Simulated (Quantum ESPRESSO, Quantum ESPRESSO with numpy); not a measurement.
# SnO2: Seebeck coefficient, 600 K against p-type doping, fitted and tested on a withheld row

System: SnO2, 4 Sn and 8 O in the cell, space group Fd-3m. Cell as run: a = 6.291, b = 6.291, c = 6.291 Å, angles 60.0, 60.0, 60.0°, 12 atoms. From the study “Carriers in SnO2”.

Method: DFT PBEsol, scalar-relativistic, plane waves, GBRV ultrasoft pseudopotentials (Quantum ESPRESSO 7.5). Settings shared by all rows: cutoff 45 Ry. The valence top is 3-fold degenerate, so holes have several branches whose masses depend on direction. Spin–orbit coupling, left out here, would split a branch off, which lowers the hole density of states and the p-type Seebeck coefficient. Semilocal functionals usually give gaps that are too small, and light masses that are too light along with them. Spin–orbit coupling is left out, which can shift and split bands of the heavier elements.

Mean of the diagonal.

The table, with one value held back:

| p-type doping (cm⁻³) | Seebeck coefficient, 600 K (μV/K) |
| --- | --- |
| 1.000e17 | ? |
| 1.000e18 | 879.0 |
| 3.000e18 | 784.3 |
| 1.000e19 | 680.6 |
| 3.000e19 | 585.9 |
| 1.000e20 | 482.0 |
| 3.000e20 | 387.0 |
| 1.000e21 | 282.1 |

Choose a law, fit it, and give the withheld Seebeck coefficient, 600 K (p-type doping = 1.000e17 cm⁻³).

**Law.** For a non-degenerate semiconductor the Seebeck coefficient moves by (k/e) ln 10 = 198 μV/K for each decade of carriers, a straight line in log10 n. Only rows with |S| over 200 μV/K (a picked bound, near the onset of degeneracy) and past any maximum of |S| are used. In symbols, S = c0 + c1 log10 n, with Seebeck coefficient, 600 K in μV/K.

**Fit.** Least squares on 7 rows: the means are 19.4901 for log10 n and 582.986 for the value; the sums about the means are Sxx = 7.00091 and Sxy = -1392.14. So c1 = Sxy/Sxx = -198.851 and c0 = 582.986 − c1 × 19.4901 = 4458.63.

| p-type doping (cm⁻³) | log10 n | computed | fit | computed − fit |
| --- | --- | --- | --- | --- |
| 1.000e18 | 18 | 879.0 | 879.31 | -0.31 |
| 3.000e18 | 18.477 | 784.3 | 784.46 | -0.16 |
| 1.000e19 | 19 | 680.6 | 680.46 | 0.14 |
| 3.000e19 | 19.477 | 585.9 | 585.61 | 0.29 |
| 1.000e20 | 20 | 482.0 | 481.61 | 0.39 |
| 3.000e20 | 20.477 | 387.0 | 386.76 | 0.24 |
| 1.000e21 | 21 | 282.1 | 282.76 | -0.66 |

The slope is -199 μV/K a decade, 100 % of the non-degenerate 198.

**Prediction.** At p-type doping = 1.000e17 cm⁻³, log10 n = 17, so the law predicts 1078.16 μV/K. The computed value is 1077.4 μV/K, 0.76 below the prediction (0.1 % of it). The row lies beyond the fitted rows, so this is an extrapolation. The miss is 2.2 times the rms residual of the fit, 0.35.

Measured cost of this study's runs, whether or not they are used above (Quantum ESPRESSO's pw.x, PBEsol, SnO2, 12 atoms, cutoff 45 Ry), all on 4 MPI ranks of Arm Neoverse V2, shared host:

| run | k-mesh | dense mesh | runs | wall time |
| --- | --- | --- | --- | --- |
| SCF | 4×4×4 | – | 1 | 22 s |
| cell relaxation | 6×6×6 | – | 1 | 6.8 min |
| SCF | 6×6×6 | – | 1 | 65 s |
| states at fixed density | 8×8×8 | 8×8×8 | 1 | 73 s |
| bands at fixed density | – | – | 2 | 2 to 3.6 min each |

Each time is that of one step. Some steps read the files of earlier runs, which need not all be listed here.

[Hosts, paths, dates, database ids (printed as entryN), source tags and the programs' standing remarks are cut or masked in the printed files.]
